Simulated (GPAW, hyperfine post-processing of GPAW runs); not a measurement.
# LiMnF4: isotropic lines and sites in a paramagnetic 7Li spectrum

Calculated values: DFT, revPBE+U, plane-wave PAW, GPAW setups, collinear spin, scalar-relativistic (GPAW), contact and point-dipole shifts scaled to 320 K with Θ = 0 K (a pure Curie law); spin-only moments, above the ordering temperature.

```xyz
12
Lattice="-3.1780 3.3259 3.2099 3.1780 -3.3259 3.2099 3.1780 3.3259 -3.2099" Properties=species:S:1:pos:R:3 pbc="T T T"
Mn    1.5890   -1.6629    1.6049
Mn    1.5890    1.6629   -1.6049
F     3.1780   -0.3661    1.6241
F     0.0000    0.3661    4.8340
F     1.5501    1.6629    2.9681
F     1.6279    1.6629    0.2418
F    -1.5501    1.6629    2.9681
F     4.7281    1.6629    0.2418
F     0.0000    3.6920    1.5858
F     3.1780    2.9598   -1.6241
Li    0.0000    1.6629    1.6852
Li    3.1780    1.6629    1.5247
```

7Li MAS at 7.05 T (116.7 MHz), 20 kHz, 320 K; contact and dipolar shift alone, no orbital or quadrupolar part; lines under 1.5 % of the strongest are left out. NMR lines, with heights relative to the strongest:

```
position (ppm)  intensity
        -663.4        3.3
        -491.9         12
        -320.5         27
        -149.1         49
          22.4         26
         193.8         52
         365.2        100
         536.7         57
         708.1         14
         879.5        3.2
```

**Question.** Which lines are isotropic ones rather than spinning sidebands, and which Li atoms give them?

Sidebands are spaced by 171 ppm (the spinning rate over the resonance of 116.7 MHz). An isotropic line need not be the tallest: it is the area-weighted centre of its own family of sidebands, and the one that stays put when the rate is changed. Isotropic shifts: 194 ppm for atom 11 and the 1 atom equivalent to it (8 Mn through links of 129 to 131° (8)), reduced anisotropy -727 ppm.

The run (GPAW, SCF, revPBE+U, spin-polarised, LiMnF4, 12 atoms, k-mesh 4×4×4, cutoff 500 eV) took 2.7 min on 4 MPI ranks of Arm Neoverse N1, shared host.

[Logs are printed without paths, hosts, clocks, repeated set-up lines and the standing remarks that a program may print on its own settings, such as how far it seeks lower states.]

[Hosts, paths, dates, database ids (printed as entryN), source tags and the programs' standing remarks are cut or masked in the printed files.]
